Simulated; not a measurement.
**Phonons of ScS (Fm-3m) against volume**

Aim: how the phonons of ScS (Fm-3m) shift with volume, and the thermal expansion that follows.

Method: DFT PBEsol, scalar-relativistic, plane waves, PAW; PAW set soft_1.

The database entry behind the starting cell differs from later determinations by our own check (about 0.5 % short, Sc-poor sample), so it need not match the best structure at ambient conditions.

## 1. The starting structure

Symmetry: Fm-3m, No. 225, cubic system. Conventional cell: a = 5.147 Å, b = 5.147 Å, c = 5.147 Å, α = 90.00°, β = 90.00°, γ = 90.00°. Sc has 6 S at 2.57 Å nearest. S has 6 Sc at 2.57 Å nearest. Farther neighbours and most contacts between anions are not listed.

## 2. The dispersion

The cell comes from relaxations at this level that are not shown. Stability and thermal properties need the whole zone. Linear response on a 4×4×4 q mesh gives force constants as far as a supercell of that size would.

File input.yaml:

```yaml
crystal:
  lattice:
    - [0.0, 2.5732567239, 2.5732567239]
    - [2.5732567239, 0.0, 2.5732567239]
    - [2.5732567239, 2.5732567239, 0.0]
  atoms:
    - { symbol: Sc, position: [0.5, 0.5, 0.5] }
    - { symbol: S, position: [0.0, 0.0, 0.0] }
kpoints:
  mp_grid: { grid: [16, 16, 16] }
hamiltonian:
  xc: pbesol
  pseudopotentials: { kind: paw, paw: { folder: soft_1 }, xc_functional: pbe }
scf:
  occupations: { method: methfessel_paxton, width: 0.2 }
output:
  eigenvalues: true
phonons:
  method: dfpt
  qmesh: [4, 4, 4]
  temperatures: { t_max: 1000, t_step: 50 }
  qpath:
    path:
      - [[0.0, 0.0, 0.0], [0.5, 0.0, 0.5], [0.625, 0.25, 0.625]]
      - [[0.375, 0.375, 0.75], [0.0, 0.0, 0.0], [0.5, 0.5, 0.5], [0.5, 0.25, 0.75], [0.5, 0.0, 0.5]]
    npoints: 10
```

The run is started by

```bash
> dft run input.yaml --threads 4 --pin off --max-ram 10240MiB --backend cpu --events-out ev --progress --plain --runs-dir out
```

Numbers of over 12 decimals in the logs are rounded to 6 here.

Log:

```text
Engine: dft, x86_64-unknown-linux-gnu
Pseudopotentials: kind: paw
Pseudopotential: Sc, paw, valence charge 11, recommended cutoff 420 eV (normal), soft_1/Sc.paw
Pseudopotential: S, paw, valence charge 6, recommended cutoff 420 eV (normal), soft_1/S.paw
Functional definition: PBEsol
  exchange = pbesol_x
  correlation = pbesol_c
Crystal: 2 atoms, lattice volume = 34.078 Å³
Basis set: ecut = 420 eV, 645 PW (Γ), exchange–correlation on 50×50×50 points (8 copies of the dense FFT grid, shifted against one another)
Bands: 13, of which v1, the nominal top of the filled ones, is band 9 counted from 1 (8 counted from 0)
Symmetry: 48 space group operations
k-points: 145 of 4096
Non-local potential: Sc, projectors of the file, l = 0: 3, l = 1: 2, l = 2: 3, l = 3: 1
Non-local potential: S, projectors of the file, l = 0: 2, l = 1: 2, l = 2: 1
PAW form: soft (Blöchl's): semilocal exchange-correlation on the pseudo side does not see the compensation charge
PAW frozen core: Sc, regenerated for the run's functional, and the local potential with it (the file was generated under x = pbe(κ = 0.804, μ = 0.219515), c = pbe(β = 0.066725))
PAW frozen core: S, regenerated for the run's functional, and the local potential with it (the file was generated under x = pbe(κ = 0.804, μ = 0.219515), c = pbe(β = 0.066725))
PAW one-centre angular grid: Sc, 590 points (default); XC on 64 Gauss nodes
PAW one-centre angular grid: S, 110 points (default); XC on 64 Gauss nodes
Initial density: superposition of atomic densities (chi_scale 0.1, normalization cell, long waves kept (reshape's long-wave potential 0.00 eV rms))
Initial wavefunctions: pseudopotential atomic-orbital guess
Functional: x = pbesol(κ = 0.804, μ = 0.123457), c = pbesol(β = 0.046)
SCF iter   1: F=—  HF=-3000.384435 eV  |F-HF|=—  |Δ(HF+E_count)|=         —  Δρ=3.09e-2  dr2=3.94e-1  ethr=3.10e-3  ⟨swp⟩=6.0  Hψ=24646  notcnv=0
automatic band count: the SCF goes on with 17 bands, as 13 were too few: the levels above may hold too much charge
preconditioner: auto → none  [metal: Δε(μ)=0.008 eV  Ē_g=11.069 eV  σ=0.200 eV  W_gap=0.03  n_scr=8 (ndim 8)  ℏωp=19.1 eV  f_vac=0.000  D(μ)=1.07/eV (n_scr^D=8)  sad-step TF]
SCF iter   2: F=—  HF=-3000.330105 eV  |F-HF|=—  |Δ(HF+E_count)|=   5.43e-2  S|Δr|=    0.00e0  Δρ=1.97e-2  dr2=1.82e-1  ethr=2.32e-3  ⟨swp⟩=1.8  Hψ=3838  notcnv=0  defer=26
SCF iter   3: F=—  HF=-3000.284172 eV  |F-HF|=—  |Δ(HF+E_count)|=   4.59e-2  S|Δr|=    0.00e0  Δρ=3.12e-3  dr2=4.19e-3  ethr=1.07e-3  ⟨swp⟩=2.6  Hψ=3443  notcnv=0  defer=27
SCF iter   4: F=—  HF=-3000.282654 eV  |F-HF|=—  |Δ(HF+E_count)|=   1.52e-3  S|Δr|=    0.00e0  Δρ=5.56e-4  dr2=1.17e-4  ethr=2.47e-5  ⟨swp⟩=2.6  Hψ=4051  notcnv=0  defer=178
SCF iter   5: F=—  HF=-3000.282623 eV  |F-HF|=—  |Δ(HF+E_count)|=   3.03e-5  S|Δr|=    0.00e0  Δρ=1.11e-4  dr2=3.69e-6  ethr=6.89e-7  ⟨swp⟩=2.1  Hψ=2637  notcnv=0  defer=178
SCF iter   6: F=—  HF=-3000.282621 eV  |F-HF|=—  |Δ(HF+E_count)|=   1.95e-6  S|Δr|=    0.00e0  Δρ=4.87e-6  dr2=5.45e-9  ethr=2.17e-8  ⟨swp⟩=2.2  Hψ=3208  notcnv=0  defer=178
SCF iter   7: F=—  HF=-3000.282621 eV  |F-HF|=—  |Δ(HF+E_count)|=   3.09e-8  S|Δr|=    0.00e0  Δρ=4.19e-7  dr2=4.61e-11  ethr=3.21e-11  ⟨swp⟩=2.4  Hψ=3612  notcnv=0  defer=364
SCF iter   8: F=-3000.282621 eV  HF=-3000.282621 eV  |F-HF|=1.36e-12  |Δ(HF+E_count)|=  1.64e-11  S|Δr|=    0.00e0  Δρ=7.33e-8  dr2=2.29e-12  ethr=1.00e-12  ⟨swp⟩=10.7  Hψ=12055  notcnv=0
SCF 1 converged in 8 iterations: F = -3000.282621 eV  dr2 = 2.29e-12
  greatest PAW one-centre occupation: 0.998 electrons in one spin orbital (limit 2), on the Sc atom at site 0 (counted from 0), in its partial waves of l = 0
phonons: the bands overlap, so this run is a metal and interpolates without the dipole-dipole term. If the crystal is really an insulator or semiconductor, its LO-TO splitting is missing
NSCF: frozen V_eff on 145 k-points
NSCF: frozen V_eff on 349 k-points
DFPT response loops at q = (0, 0, 0) (fractional): preconditioner auto → Kerker (q_TF=auto, 2.430 Å⁻¹) (partly filled bands, converged f_vac=0.000); β = 1.00, the filter's whole step (`scf.mixing.beta` (0.50) is not read by the response loops under this deck's `scf.mixing.preconditioner`; to damp them name `kerker` or `kerker_dos`, under which they read `scf.mixing.beta`, and type it under 1.00, their step now; both keys bind the ground state too); Broyden in place of MSR1
NSCF: frozen V_eff on 4352 k-points
DFPT response loops at q = (0, 0, 0.25) (fractional): mixed as the last ones told, above
NSCF: frozen V_eff on 2196 k-points
DFPT response loops at q = (0, 0, -0.5) (fractional): mixed as the last ones told, above
NSCF: frozen V_eff on 2320 k-points
DFPT response loops at q = (0, 0.25, 0.25) (fractional): mixed as the last ones told, above
NSCF: frozen V_eff on 8192 k-points
DFPT response loops at q = (0, 0.25, -0.5) (fractional): mixed as the last ones told, above
NSCF: frozen V_eff on 4352 k-points
DFPT response loops at q = (0, 0.25, -0.25) (fractional): mixed as the last ones told, above
NSCF: frozen V_eff on 1242 k-points
DFPT response loops at q = (0, -0.5, -0.5) (fractional): mixed as the last ones told, above
NSCF: frozen V_eff on 2320 k-points
DFPT response loops at q = (0.25, -0.5, -0.25) (fractional): mixed as the last ones told, above
SCF converged after 8 iterations
Stability not checked: this state was not tested for a lower state beside it, because cold or Methfessel-Paxton smearing, or corrected tetrahedra, fill the levels in a way that the test cannot read (fill_not_monotonic; see scf.lower_state_search)
Free energy (F): -3000.282621 eV
Harris-Foulkes:  -3000.282621 eV  (|F-HF|=1.36e-12)
Internal energy: -3000.282928 eV  (E = F + TS)
E sigma→0 (E₀):  -3000.282698 eV
Entropy (-TS):   0.000307 eV (0.153 meV/atom)
Fermi energy:    12.437049 eV
--- Per-component energies (eV) ---
  E_band       = -123.273122
  E_kinetic    = 318.828658
  E_local      = -860.468174  (includes V_loc(G=0)·N_el)
  E_nonlocal   = 177.250219
  E_hartree    = 307.442288
  E_xc         = -176.040766
  E_vxc        = -191.595518  (∫ρ·V_xc dr)
  E_paw        = -1559.239614  (= ΣΔE_a)
  E_vpaw       = -182.172885  (= ΣTr[D̂ρ^β])
  E_aug_tail   = 0.000037  (compensation charges beyond the density's cutoff)
  E_ewald      = -1208.246552
  E_core_change = 0.190975  (= ΣΔE_core)
  E_smearing   = 0.000307  (= −TS)
  E_closure    = 0.000000  (closes the sum)
  Σ components = -3000.282621   (vs F -3000.282621, Δ=0.00e0)
--- Band table (eV; the first three rows and the last of 145) ---
  k-point 0: bands = [... 5 lower, 9.4903, 9.4903, 9.4903, 12.0807, 12.0807, 12.0807, 12.6072, 12.6072, ... 4 higher]
  k-point 1: bands = [... 5 lower, 9.1846, 9.3348, 9.3348, 12.1600, 12.1600, 12.1808, 12.8039, 12.8039, ... 4 higher]
  k-point 2: bands = [... 5 lower, 8.4704, 8.9729, 8.9729, 12.3518, 12.3518, 12.3637, 13.3296, 13.3296, ... 4 higher]
  k-point 144: bands = [... 5 lower, 6.6215, 6.6215, 6.9816, 13.2387, 13.2387, 14.4048, 14.8218, 14.8649, ... 4 higher]
--- Phonons (Γ-DFPT): 2 representative perturbations + reference (Σ response iterations 6) ---
  ASR residual: 5.566e-5 → 0.000e0 eV/Å²; symmetrization residual: 1.622e-6 eV/Å²
  ASR residual per site (eV/Å²): 3.52e-5 5.57e-5
  Γ frequencies (cm⁻¹): 0.00 0.00 0.00 326.14 326.14 326.14
--- Phonons (arbitrary-q DFPT): 8 irreducible q on the 4×4×4 mesh ---
  q = [0.0000, 0.0000, 0.0000] (star 1, of the zone-centre solve; hermiticity 4.43e-7, symmetrization 4.66e-13): -0.00 -0.00 -0.00 326.14 326.14 326.14
  q = [0.0000, 0.0000, 0.2500] (star 8, 2 solved perturbations on 2176 of 4096 k-point pairs; hermiticity 3.76e-8, symmetrization 5.85e-13): 126.43 126.43 158.48 316.67 316.67 320.82
  q = [0.0000, 0.0000, -0.5000] (star 4, 2 solved perturbations on 1098 of 4096 k-point pairs; hermiticity 5.85e-14, symmetrization 1.17e-13): 87.15 189.52 189.52 283.78 283.78 321.72
  q = [0.0000, 0.2500, 0.2500] (star 6, 4 solved perturbations in 3616 linear systems a pass and spin channel, the states on 1160 of 4096 k-point pairs; hermiticity 3.86e-7, symmetrization 1.48e-13): 91.29 91.29 182.77 299.84 327.39 327.39
  q = [0.0000, 0.2500, -0.5000] (star 24, 4 solved perturbations in 12544 linear systems a pass and spin channel, the states on 4096 of 4096 k-point pairs; hermiticity 3.15e-7, symmetrization 1.71e-13): 122.53 151.23 157.73 314.11 315.20 324.52
  q = [0.0000, 0.2500, -0.2500] (star 12, 4 solved perturbations in 6672 linear systems a pass and spin channel, the states on 2176 of 4096 k-point pairs; hermiticity 4.46e-7, symmetrization 9.01e-14): 119.15 152.00 179.43 286.49 308.28 327.36
  q = [0.0000, -0.5000, -0.5000] (star 3, 4 solved perturbations in 1940 linear systems a pass and spin channel, the states on 621 of 4096 k-point pairs; hermiticity 6.93e-7, symmetrization 7.90e-14): 115.70 115.70 124.24 325.83 325.83 337.79
  q = [0.2500, -0.5000, -0.2500] (star 6, 4 solved perturbations in 3498 linear systems a pass and spin channel, the states on 1160 of 4096 k-point pairs; hermiticity 5.61e-7, symmetrization 1.43e-13): 128.66 128.66 152.79 293.61 330.33 330.33
  sum rule: each row above includes the acoustic sum rule's correction from the zone centre's row sums; it moved no ω² by more than (0.69 cm⁻¹)²
  mesh force constants: q→R imaginary residual 4.89e-18; ASR residual 5.566e-5 → 0.000e0 eV/Å²; symmetrization residual 1.243e-14 eV/Å²
  interpolated dispersion: 62 rows × 6 modes
  density of states and harmonic sums: on the 24×24×24 q-mesh, interpolated from the force constants of a 4×4×4 supercell (no non-analytic term)
  largest difference from the sums on the solved wave vectors: F 9.89e-3 eV, S 1.39e-5 and C_V 4.02e-6 eV/K
  zero-point energy: 0.084617 eV/cell   skipped modes (ω ≤ 0): 3   left out of the sums: 3.62e-5 of the cell's modes: C_V's classical limit lies that fraction below 3 k_B per atom; for a crystal, a wire or a layer, F and S can be off by more, and a phonons.interpolated_qmesh denser along its periods is the remedy for the sampling
```

The job ended after 6.4 min (4 threads of Intel Xeon Platinum 8259CL at 2.50GHz (Skylake/Cascade Lake), shared host; peak memory 4.8 GiB; 24 min of CPU time).

In the SCF lines HF is the Harris–Foulkes energy and dr2 the Hartree energy of the density residual, in eV; the loop may stop once dr2 is under the threshold and the program's other checks hold. Hψ counts applications of the Hamiltonian.

Numbers from this step:

| Item | Value |
| --- | --- |
| volume per atom | 17.04 Å³ |
| gap on the k-mesh | 0 eV |
| sum-rule residual before enforcement | 5.57e-5 eV/Å² |
| lowest frequency on the path | 0 cm⁻¹ |
| point group | m-3m |
| highest frequency on the path or at a solved wavevector | 337.8 cm⁻¹ |
| mean frequency | 227.5 cm⁻¹ |
| Debye temperature (second moment) | 455 K |
| logarithmic mean frequency | 207.5 cm⁻¹ |
| highest optical mode at the zone centre (no LO-TO term) | 326.1 cm⁻¹ |
| lowest optical zone-centre mode | 326.1 cm⁻¹ |
| lowest mode on the q mesh (acoustic modes at Γ apart) | 87.15 cm⁻¹ |
| zero-point energy per atom | 42.31 meV |
| heat capacity at 300 K | 22.34 J/(mol atoms K) |
| vibrational entropy at 300 K | 26.43 J/(mol atoms K) |
| edges of the widest gap between branches, on path and mesh | 189.5, 283.8 cm⁻¹ |

Frequencies (cm⁻¹) solved at each irreducible wavevector; negative means imaginary. Frequencies by wavevector, by row:

```tsv
q in reciprocal lattice units	star	mode 1	mode 2	mode 3	mode 4	mode 5	mode 6
0 0 0	1	0	0	0	326.1	326.1	326.1
0 0 0.25	8	126.4	126.4	158.5	316.7	316.7	320.8
0 0 -0.5	4	87.2	189.5	189.5	283.8	283.8	321.7
0 0.25 0.25	6	91.3	91.3	182.8	299.8	327.4	327.4
0 0.25 -0.5	24	122.5	151.2	157.7	314.1	315.2	324.5
0 0.25 -0.25	12	119.2	152	179.4	286.5	308.3	327.4
0 -0.5 -0.5	3	115.7	115.7	124.2	325.8	325.8	337.8
0.25 -0.5 -0.25	6	128.7	128.7	152.8	293.6	330.3	330.3
```

Symmetry leaves 8 wavevectors to solve. The lowest mode among them, the acoustic zeros apart, lies at q = (0, 0, -0.5) and is real, 87.2 cm⁻¹.

## 3. Relaxing at another volume, volume ratio 0.97

The volume is scaled by 0.97 and held; symmetry leaves nothing to relax, so this is a single point. The modes can then be followed against volume.

input.yaml, the sections that differ from step 2:

```yaml
crystal:
  lattice:
    - [0.0, 2.5472624545, 2.5472624545]
    - [2.5472624545, 0.0, 2.5472624545]
    - [2.5472624545, 2.5472624545, 0.0]
  atoms:
    - { symbol: Sc, position: [0.5, 0.5, 0.5] }
    - { symbol: S, position: [0.0, 0.0, 0.0] }
output:
  forces: true
  stress: true
  eigenvalues: true
  write_density: true
  write_potential: true
  elf: true
  volumetric_format: npy
# kpoints, hamiltonian, scf: as in step 2
# phonons: removed
```

Log:

```text
[...]
Crystal: 2 atoms, lattice volume = 33.056 Å³
Basis set: ecut = 420 eV, 645 PW (Γ), exchange–correlation on 50×50×50 points (8 copies of the dense FFT grid, shifted against one another)
Bands: 13, of which v1, the nominal top of the filled ones, is band 9 counted from 1 (8 counted from 0)
Symmetry: 48 space group operations
[...]
k-points: 145 of 4096
[...]
k-point 0: bands = [... 5 lower, 9.9433, 9.9433, 9.9433, 12.4789, 12.4789, 12.4789, 13.0325, 13.0325, ... 4 higher]
  k-point 1: bands = [... 5 lower, 9.6265, 9.7757, 9.7757, 12.5626, 12.5626, 12.5882, 13.2424, 13.2424, ... 4 higher]
  k-point 2: bands = [... 5 lower, 8.8897, 9.3904, 9.3904, 12.7629, 12.7629, 12.7870, 13.7986, 13.7986, ... 4 higher]
  k-point 144: bands = [... 5 lower, 6.9812, 6.9812, 7.3377, 13.7018, 13.7018, 14.9239, 15.3631, 15.4306, ... 4 higher]
[key lines of the parts left out:]
SCF converged after 7 iterations
Free energy (F): -3000.271450 eV
Fermi energy:    12.860340 eV
P = ⅓ Tr σ = 3.5920 GPa (35.920 kbar)
```

Wall time 1.9 s (4 threads); peak memory 0.44 GiB; 6.5 s of CPU time.

This run has no spin polarisation although its electron count is odd.

This step gave:

| Item | Value |
| --- | --- |
| pressure | 3.592 GPa |
| volume per atom | 16.53 Å³ |

ELF in the ac plane of the conventional cell at fractional y = 0.000, with atoms of Sc and S within 0.2 Å of it. It is the smooth field of the valence electrons, not physical close to the nuclei.

Values, 14 rows by 14 columns, each cell a mean:
```
0.19 0.60 0.81 0.48 0.22 0.57 0.48 0.37 0.61 0.37 0.26 0.72 0.76 0.33
0.73 0.82 0.77 0.42 0.14 0.36 0.57 0.59 0.49 0.19 0.23 0.64 0.81 0.76
0.73 0.69 0.55 0.28 0.12 0.14 0.22 0.23 0.16 0.11 0.19 0.44 0.64 0.72
0.26 0.24 0.20 0.18 0.28 0.42 0.48 0.48 0.45 0.36 0.22 0.19 0.23 0.26
0.41 0.29 0.12 0.20 0.55 0.77 0.81 0.80 0.80 0.68 0.36 0.11 0.19 0.37
0.56 0.59 0.29 0.24 0.69 0.82 0.60 0.49 0.73 0.80 0.45 0.16 0.49 0.61
0.20 0.56 0.41 0.26 0.73 0.73 0.19 0.07 0.49 0.80 0.48 0.23 0.59 0.37
0.37 0.61 0.37 0.26 0.72 0.76 0.33 0.19 0.60 0.81 0.48 0.22 0.57 0.48
0.59 0.49 0.19 0.23 0.64 0.81 0.76 0.73 0.82 0.77 0.42 0.14 0.36 0.57
0.23 0.16 0.11 0.19 0.44 0.64 0.72 0.73 0.69 0.55 0.28 0.12 0.14 0.22
0.48 0.45 0.36 0.22 0.19 0.23 0.26 0.26 0.24 0.20 0.18 0.28 0.42 0.48
0.80 0.80 0.68 0.36 0.11 0.19 0.37 0.41 0.29 0.12 0.20 0.55 0.77 0.81
0.49 0.73 0.80 0.45 0.16 0.49 0.61 0.56 0.59 0.29 0.24 0.69 0.82 0.60
0.07 0.49 0.80 0.48 0.23 0.59 0.37 0.20 0.56 0.41 0.26 0.73 0.73 0.19
```
Columns run along a (5.1 Å), rows up along c (5.1 Å), edges of the conventional cell, whose origin can differ from the input's. Atoms in or near the plane, at fractional coordinates: Sc at (0.50, 0.00), Sc at (0.00, 0.50), S at (0.00, 0.00), S at (0.50, 0.50).

Valence density in the ac plane of the conventional cell at fractional y = 0.000, with atoms of Sc and S within 0.2 Å of it. It is the smooth field of the valence electrons, not physical close to the nuclei.

Values in e/Å³, 14 rows by 14 columns, each cell a mean:
```
0.7 1.1 0.8 0.4 0.4 2.2 6.0 7.1 4.0 0.9 0.3 0.5 1.0 0.9
1.1 0.9 0.5 0.2 0.2 0.7 2.2 2.7 1.3 0.3 0.2 0.4 0.7 1.0
0.6 0.5 0.3 0.2 0.1 0.2 0.4 0.5 0.3 0.2 0.1 0.2 0.4 0.5
0.3 0.2 0.2 0.1 0.2 0.2 0.4 0.4 0.3 0.2 0.1 0.1 0.2 0.3
1.1 0.6 0.2 0.2 0.3 0.5 0.8 0.8 0.7 0.4 0.2 0.2 0.3 0.9
4.8 2.5 0.6 0.2 0.5 0.9 1.1 1.0 1.0 0.7 0.3 0.3 1.3 4.0
8.2 4.8 1.1 0.3 0.6 1.1 0.7 0.4 1.0 0.8 0.4 0.5 2.7 7.1
7.1 4.0 0.9 0.3 0.5 1.0 0.9 0.7 1.1 0.8 0.4 0.4 2.2 6.0
2.7 1.3 0.3 0.2 0.4 0.7 1.0 1.1 0.9 0.5 0.2 0.2 0.7 2.2
0.5 0.3 0.2 0.1 0.2 0.4 0.5 0.6 0.5 0.3 0.2 0.1 0.2 0.4
0.4 0.3 0.2 0.1 0.1 0.2 0.3 0.3 0.2 0.2 0.1 0.2 0.2 0.4
0.8 0.7 0.4 0.2 0.2 0.3 0.9 1.1 0.6 0.2 0.2 0.3 0.5 0.8
1.0 1.0 0.7 0.3 0.3 1.3 4.0 4.8 2.5 0.6 0.2 0.5 0.9 1.1
0.4 1.0 0.8 0.4 0.5 2.7 7.1 8.2 4.8 1.1 0.3 0.6 1.1 0.7
```
Columns run along a (5.1 Å), rows up along c (5.1 Å), edges of the conventional cell, whose origin can differ from the input's. Atoms in or near the plane, at fractional coordinates: Sc at (0.50, 0.00), Sc at (0.00, 0.50), S at (0.00, 0.00), S at (0.50, 0.50).

Electrostatic potential energy in the ac plane of the conventional cell at fractional y = 0.000, with atoms of Sc and S within 0.2 Å of it. With pseudopotentials it is smooth inside the atoms' cores, unlike the true potential.

Ten even steps from '_' (-43 eV) to '@' (13 eV), each cell a mean:
```
::::##@@##==____::**%%%%==::
--++%%@@%%**==--++%%@@@@##==
%%@@@@@@@@%%####%%@@@@@@@@%%
%%@@@@@@@@@@@@%%@@@@@@@@@@%%
++##%%@@@@%%##**%%@@@@@@%%**
..--##@@@@++::::--%%@@%%++::
__..++%%%%--::--::**%%##--__
__::**%%%%==::::::##@@##==__
--++%%@@@@##==--++%%@@%%**==
##%%@@@@@@@@%%%%@@@@@@@@%%##
%%@@@@@@@@@@%%%%@@@@@@@@@@@@
**%%@@@@@@%%**++##%%@@@@%%##
::--%%@@%%++::..--##@@@@++::
--::**%%##--____..++%%%%--::
```
Columns run along a (5.1 Å; values clipped at the 3rd and 97th percentile), rows up along c (5.1 Å), edges of the conventional cell, whose origin can differ from the input's. Atoms in or near the plane, at fractional coordinates: Sc at (0.50, 0.00), Sc at (0.00, 0.50), S at (0.00, 0.00), S at (0.50, 0.50).

(Part 1 of 2 ends here.)

[Logs are printed without paths, hosts, clocks, repeated set-up lines and the standing remarks that a program may print on its own settings, such as how far it seeks lower states.]

[Hosts, paths, dates, database ids (printed as entryN), source tags and the programs' standing remarks are cut or masked in the printed files.]
